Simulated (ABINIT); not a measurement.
# Rhodium (Fm-3m): phonons and their coupling to the electrons, part 4 of 5

Wanted: the coupling constant λ of Rhodium (Fm-3m) at ambient pressure.

ABINIT 10.8.3; DFT PBEsol, scalar-relativistic, plane waves, PseudoDojo norm-conserving pseudopotentials.

So far. Step 7 (Interpolated phonon bands): All branches are real along the path. Step 8 (Density of states): At 300 K the heat capacity has reached 94 % of the Dulong-Petit value. The relaxed cell has a = 3.783 Å (conventional setting).

The database entry behind the starting cell differs from later determinations by our own check (an axis about 0.2 % short against later determinations), so it need not match the best structure at ambient conditions.

## 10. Coupling on the Fermi surface

The double-delta sum over the Fermi surface is done by tetrahedra, which need no width.

File eph.abi:

```
# electron-phonon driver
optdriver 7
eph_task 1
getwfk_filepath "nscfo_WFK"
getddb_filepath "all_DDB"
getdvdb_filepath "all_DVDB"
ddb_ngqpt 4 4 4
eph_intmeth 2
eph_fsewin 0.15
symdynmat 0
dipdip 0
dipquad 0
quadquad 0
ph_ngqpt 12 12 12
ph_nqshift 1
ph_qshift 0.0 0.0 0.0
ph_intmeth 1
ph_smear 3.0 meV
ph_ndivsm 8
ph_nqpath 3
ph_qpath 
    0.0 0.0 0.0
    0.5 0.0 0.5
    0.625 0.25 0.625
prtphdos 0

# basis, mesh and filling
ecut 40.0
ngkpt 24 24 24
nshiftk 1
shiftk 0.0 0.0 0.0
istwfk *1
occopt 7
tsmear 0.01
nband 15
nstep 100
diemac 1000000.0
prtebands 0
prtgsr 0

# cell and atoms
acell 3*1.0 Angstrom
rprim 
    0.0 1.891626812 1.891626812
    1.891626812 0.0 1.891626812
    1.891626812 1.891626812 0.0
ntypat 1
znucl 45
natom 1
typat 1
xred 
    0.0 0.0 0.0
pp_dirpath "./pseudo"
pseudos "Rh.upf"
```

Command:

```sh
mrgdv merge all_DVDB dfpt_gammao_POT1 dfpt_qo_DS1_POT1 dfpt_qo_DS1_POT2 dfpt_qo_DS2_POT1 dfpt_qo_DS2_POT2 dfpt_qo_DS3_POT1 dfpt_qo_DS4_POT1 dfpt_qo_DS4_POT2 dfpt_qo_DS4_POT3 dfpt_qo_DS5_POT1 dfpt_qo_DS5_POT3 dfpt_qo_DS6_POT1 dfpt_qo_DS7_POT1 dfpt_qo_DS7_POT2
OMP_NUM_THREADS=1 mpirun -n 4 abinit eph.abi > eph.log
```

eph.abo, the main output file:

```text
[banners, grids, parts of the stress and lines that vanish by symmetry left out]
- input  file    -> eph.abi
- output file    -> eph.abo
- root for input  files -> ephi
- root for output files -> epho

 Symmetries : space group Fm -3 m (#225); Bravais cF (face-center cubic)
================================================================================
 Values of the parameters that define the memory need of the present run
     intxc =       0    ionmov =       0      iscf =       7    lmnmax =       6
     lnmax =       6     mgfft =      30  mpssoang =       3    mqgrid =    3001
     natom =       1  nloc_mem =       1    nspden =       1   nspinor =       1
    nsppol =       1      nsym =      48    n1xccc =    2501    ntypat =       1
    occopt =       7   xclevel =       2
-    mband =          15        mffmem =           1         mkmem =         104
       mpw =        1125          nfft =       27000          nkpt =         413
================================================================================
================================================================================

--------------------------------------------------------------------------------
------------- Echo of variables that govern the present computation ------------
--------------------------------------------------------------------------------
-
- outvars: echo of selected default values
-   iomode0 =  0 , fftalg0 =312 , wfoptalg0 =  0
-
- outvars: echo of global parameters not present in the input file
-  max_nthreads =    1
-
 -outvars: echo values of preprocessed input variables --------
            acell      1.8897261259E+00  1.8897261259E+00  1.8897261259E+00 Bohr
              amu      1.02905500E+02
        ddb_ngqpt        4    4    4
           dipdip           0
          dipquad           0
             ecut      4.00000000E+01 Hartree
       eph_fsewin      1.50000000E-01 Hartree
-          fftalg         312
           istwfk        1    0    0    0    0    0    0    0    0    0
                         0    0    1    0    0    0    0    0    0    0
                         0    0    0    0    0    0    0    0    0    0
                         0    0    0    0    0    0    0    0    0    0
                         0    0    0    0    0    0    0    0    0    0
                       outvar_i_n : Printing only first  50 k-points.
              ixc     -116133
              kpt      0.00000000E+00  0.00000000E+00  0.00000000E+00
                       4.16666667E-02  0.00000000E+00  0.00000000E+00
                       8.33333333E-02  0.00000000E+00  0.00000000E+00
                       1.25000000E-01  0.00000000E+00  0.00000000E+00
                       [...]
                       outvar_i_n : Printing only first  50 k-points.
         kptrlatt       24    0    0      0   24    0      0    0   24
          kptrlen      1.21327869E+02
P           mkmem         104
            natom           1
            nband          15
            ngfft          30      30      30
             nkpt         413
            nstep         100
             nsym          48
           ntypat           1
              occ      2.000000  2.000000  2.000000  2.000000  2.000000  2.000000
                       2.000000  2.000000  1.000000  0.000000  0.000000  0.000000
                       0.000000  0.000000  0.000000
                       2.000000  2.000000  2.000000  2.000000  2.000000  2.000000
                       [...]
                       prtocc : prtvol=0, do not print more k-points.
           occopt           7
        optdriver           7
       ph_intmeth        1
        ph_ndivsm           8
         ph_ngqpt       12   12   12
        ph_nqpath           3
         ph_smear      1.10247967E-04 Hartree
        prtebands           0
           prtgsr           0
         prtphdos           0
         quadquad           0
            rprim      0.0000000000E+00  1.8916268120E+00  1.8916268120E+00
                       1.8916268120E+00  0.0000000000E+00  1.8916268120E+00
                       1.8916268120E+00  1.8916268120E+00  0.0000000000E+00
          spgroup         225
        symdynmat        0
           symrel      1  0  0   0  1  0   0  0  1      -1  0  0   0 -1  0   0  0 -1
                       0 -1  1   0 -1  0   1 -1  0       0  1 -1   0  1  0  -1  1  0
                      -1  0  0  -1  0  1  -1  1  0       1  0  0   1  0 -1   1 -1  0
                       0  1 -1   1  0 -1   0  0 -1       0 -1  1  -1  0  1   0  0  1
                       [...]
            typat      1
              wtk        0.00007    0.00058    0.00058    0.00058    0.00058    0.00058
                         0.00058    0.00058    0.00058    0.00058    0.00058    0.00058
                         0.00029    0.00043    0.00174    0.00174    0.00174    0.00174
                         0.00174    0.00174    0.00174    0.00174    0.00174    0.00174
                       [...]
                       outvars : Printing only first  50 k-points.
            znucl       45.00000

================================================================================

 chkinp: Checking input parameters for consistency.

================================================================================
== DATASET  1 ==================================================================
-   mpi_nproc: 4, omp_nthreads: 1 (-1 if OMP is not activated)

--- !DatasetInfo
iteration_state: {dtset: 1, }
dimensions: {natom: 1, nkpt: 413, mband: 15, nsppol: 1, nspinor: 1, nspden: 1, mpw: 1125, }
cutoff_energies: {ecut:  40.0, pawecutdg:  -1.0, }
electrons: {nelect:   1.70000000E+01, charge:   0.00000000E+00, occopt:   7.00000000E+00, tsmear:   1.00000000E-02, }
meta: {optdriver: 7, eph_task: 1, }
...

 mkfilename: getwfk from: nscfo_WFK

 mkfilename: getddb from: all_DDB

 mkfilename: getdvdb from: all_DVDB

- Reading GS states from WFK file: nscfo_WFK
- Reading DDB from file: all_DDB
- Reading DVDB from file: all_DVDB

  ==== Info on the Cryst% object ====
 Real(R)+Recip(G) space primitive vectors, cartesian coordinates (Bohr,Bohr^-1):
 R(1)=  0.0000000  3.5746566  3.5746566  G(1)= -0.1398736  0.1398736  0.1398736
 R(2)=  3.5746566  0.0000000  3.5746566  G(2)=  0.1398736 -0.1398736  0.1398736
 R(3)=  3.5746566  3.5746566  0.0000000  G(3)=  0.1398736  0.1398736 -0.1398736
 Unit cell volume ucvol=  9.1355139E+01 bohr^3
 Angles (23,13,12)=  6.00000000E+01  6.00000000E+01  6.00000000E+01 degrees
 Time-reversal symmetry is present
 Reduced atomic positions [iatom, xred, symbol]:
    1)    0.0000000  0.0000000  0.0000000  Rh

 DDB file with 8 blocks has been read.
- Cannot find dielectric tensor and Born effective charges in DDB file: all_DDB
 Values initialized with zeros.
- Cannot find quadrupole tensor in DDB file: all_DDB
 Values initialized with zeros.
       Homogeneous q point set in the B.Z.
 Grid q points  :       64
  1)   0.00000000E+00  0.00000000E+00  0.00000000E+00
  2)   2.50000000E-01  0.00000000E+00  0.00000000E+00
  3)   5.00000000E-01  0.00000000E+00  0.00000000E+00
  4)  -2.50000000E-01  0.00000000E+00  0.00000000E+00
  5)   0.00000000E+00  2.50000000E-01  0.00000000E+00
  6)   2.50000000E-01  2.50000000E-01  0.00000000E+00
  7)   5.00000000E-01  2.50000000E-01  0.00000000E+00
  8)  -2.50000000E-01  2.50000000E-01  0.00000000E+00
  9)   0.00000000E+00  5.00000000E-01  0.00000000E+00
 10)   2.50000000E-01  5.00000000E-01  0.00000000E+00
 11)   5.00000000E-01  5.00000000E-01  0.00000000E+00
 12)  -2.50000000E-01  5.00000000E-01  0.00000000E+00
 13)   0.00000000E+00 -2.50000000E-01  0.00000000E+00
 14)   2.50000000E-01 -2.50000000E-01  0.00000000E+00
[...]
58)   2.50000000E-01  5.00000000E-01 -2.50000000E-01
 59)   5.00000000E-01  5.00000000E-01 -2.50000000E-01
 60)  -2.50000000E-01  5.00000000E-01 -2.50000000E-01
 61)   0.00000000E+00 -2.50000000E-01 -2.50000000E-01
 62)   2.50000000E-01 -2.50000000E-01 -2.50000000E-01
 63)   5.00000000E-01 -2.50000000E-01 -2.50000000E-01
 64)  -2.50000000E-01 -2.50000000E-01 -2.50000000E-01

 The interatomic forces have been obtained

--- Pseudopotential description ------------------------------------------------
- pspini: atom type   1  psp file is ./pseudo/Rh.upf

   3.65704329E+02                                ecore*ucvol(ha*bohr**3)
--------------------------------------------------------------------------------

 Linear tetrahedron method.
 Mesh step:  10.0 (meV) with npts: 11951
 From emin: -68.6 to emax:  50.9 (eV)
 Number of k-points in the IBZ: 413
 Fermi level:   1.65483461E+01 (eV)
 Total electron DOS at Fermi level in states/eV:   1.25376548E+00
 Total number of electrons at eF:   17.0

- Writing electron DOS to file: epho_EDOS

 ==== Fermi surface info ====
 FS integration done with tetrahedron method
 Total number of k-points in the full mesh: 13824
 For spin: 1
    Number of BZ k-points close to the Fermi surface: 13824 [100.0 %]
    Maximum number of bands crossing the Fermi level: 5
    min band: 6
    Max band: 10

 q-point =    0.000000E+00    0.000000E+00    0.000000E+00
 Mode number    Frequency (Ha)  Linewidth (Ha)  Lambda(q,n)
    1        0.000000E+00    0.000000E+00    0.000000E+00
    2        0.000000E+00    0.000000E+00    0.000000E+00
    3        0.000000E+00    0.000000E+00    0.000000E+00

 q-point =    2.500000E-01    0.000000E+00    0.000000E+00
 Mode number    Frequency (Ha)  Linewidth (Ha)  Lambda(q,n)
    1        4.662615E-04    5.644319E-06    2.422343E-01
    2        4.662615E-04    5.640520E-06    2.420712E-01
    3        9.287991E-04    1.089012E-05    1.177802E-01

 q-point =    5.000000E-01    0.000000E+00    0.000000E+00
 Mode number    Frequency (Ha)  Linewidth (Ha)  Lambda(q,n)
    1        6.534326E-04    6.521778E-06    1.425107E-01
    2        6.534326E-04    6.523155E-06    1.425408E-01
    3        1.136001E-03    8.618061E-06    6.230682E-02

 q-point =    2.500000E-01    2.500000E-01    0.000000E+00
 Mode number    Frequency (Ha)  Linewidth (Ha)  Lambda(q,n)
    1        6.360717E-04    6.080328E-06    1.402162E-01
    2        6.360717E-04    6.188780E-06    1.427171E-01
    3        9.701017E-04    4.787943E-06    4.746764E-02

 q-point =    5.000000E-01    2.500000E-01    0.000000E+00
 Mode number    Frequency (Ha)  Linewidth (Ha)  Lambda(q,n)
    1        7.661900E-04    8.753990E-06    1.391285E-01
    2        8.395680E-04    2.047520E-05    2.710189E-01
[...]
q-point =   -2.500000E-01    2.500000E-01    0.000000E+00
 Mode number    Frequency (Ha)  Linewidth (Ha)  Lambda(q,n)
[...]
3        1.051467E-03    1.921302E-05    1.621389E-01

 q-point =    5.000000E-01    5.000000E-01    0.000000E+00
 Mode number    Frequency (Ha)  Linewidth (Ha)  Lambda(q,n)
    1        8.675390E-04    7.643913E-06    9.475909E-02
    2        8.675390E-04    7.643913E-06    9.475909E-02
    3        1.094992E-03    5.579047E-05    4.341312E-01

 q-point =   -2.500000E-01    5.000000E-01    2.500000E-01
 Mode number    Frequency (Ha)  Linewidth (Ha)  Lambda(q,n)
    1        8.706382E-04    1.232049E-05    1.516476E-01
    2        9.538652E-04    1.346855E-05    1.381115E-01
    3        9.538652E-04    1.333379E-05    1.367296E-01

 lambda=   0.5246

== END DATASET(S) ==============================================================
================================================================================

 -outvars: echo values of variables after computation
            acell      1.8897261259E+00  1.8897261259E+00  1.8897261259E+00 Bohr
           etotal      0.0000000000E+00
            fcart      0.0000000000E+00  0.0000000000E+00  0.0000000000E+00
           strten      0.0000000000E+00  0.0000000000E+00  0.0000000000E+00
================================================================================
```

It took 2.6 min on 4 MPI ranks of Arm Neoverse V1, shared host.

This step gave:

```yaml
electron_phonon_coupling_constant: 0.5246
density_of_states_at_the_fermi_level: 1.254 states/eV/cell
logarithmic_mean_frequency_weighted_by_the_coupling: 246.6 K
```

Couplings of single modes at the solved wavevectors; frequencies and widths converted from Hartree. Mode couplings:

| q (fractions) | mode | frequency (cm⁻¹) | lambda | linewidth (GHz) |
| --- | --- | --- | --- | --- |
| 0.25 0 0 | 1 | 102.3 | 0.2422 | 37.14 |
| 0.25 0 0 | 2 | 102.3 | 0.2421 | 37.11 |
| 0.25 0 0 | 3 | 203.8 | 0.1178 | 71.65 |
| 0.5 0 0 | 1 | 143.4 | 0.1425 | 42.91 |
| 0.5 0 0 | 2 | 143.4 | 0.1425 | 42.92 |
| 0.5 0 0 | 3 | 249.3 | 0.0623 | 56.7 |
| 0.25 0.25 0 | 1 | 139.6 | 0.1402 | 40.01 |
| 0.25 0.25 0 | 2 | 139.6 | 0.1427 | 40.72 |
| 0.25 0.25 0 | 3 | 212.9 | 0.0475 | 31.5 |
| 0.5 0.25 0 | 1 | 168.2 | 0.1391 | 57.6 |
| 0.5 0.25 0 | 2 | 184.3 | 0.271 | 134.7 |
| 0.5 0.25 0 | 3 | 232.8 | 0.1093 | 86.72 |
| -0.25 0.25 0 | 1 | 144.8 | 0.2806 | 86.1 |
| -0.25 0.25 0 | 2 | 175.7 | 0.2647 | 119.7 |
| -0.25 0.25 0 | 3 | 230.8 | 0.1621 | 126.4 |
| 0.5 0.5 0 | 1 | 190.4 | 0.0948 | 50.29 |
| 0.5 0.5 0 | 2 | 190.4 | 0.0948 | 50.29 |
| 0.5 0.5 0 | 3 | 240.3 | 0.4341 | 367.1 |
| -0.25 0.5 0.25 | 1 | 191.1 | 0.1516 | 81.06 |
| -0.25 0.5 0.25 | 2 | 209.3 | 0.1381 | 88.62 |
| -0.25 0.5 0.25 | 3 | 209.3 | 0.1367 | 87.73 |

ω_log is not in the output file: it is worked out here from the mode couplings with the weights of the stars. The run also writes an interpolated α²F; it is smeared by 3 meV, which distorts soft spectra, and is not used here.

λ sums to 0.52 on the q mesh, where the acoustic modes at Γ count as zero; the strongest single coupling, 0.43, is that of mode 3 at q = (0.5 0.5 0) (the Gaussian sums give totals of 0.43 and 0.44).

(Continued in part 5 of 5.)

[Host names and launcher messages were left out of these logs when they were recorded.]

[Logs are printed without paths, hosts, clocks, repeated set-up lines and the standing remarks that a program may print on its own settings, such as how far it seeks lower states.]

[Hosts, paths, dates, database ids (printed as entryN), source tags and the programs' standing remarks are cut or masked in the printed files.]
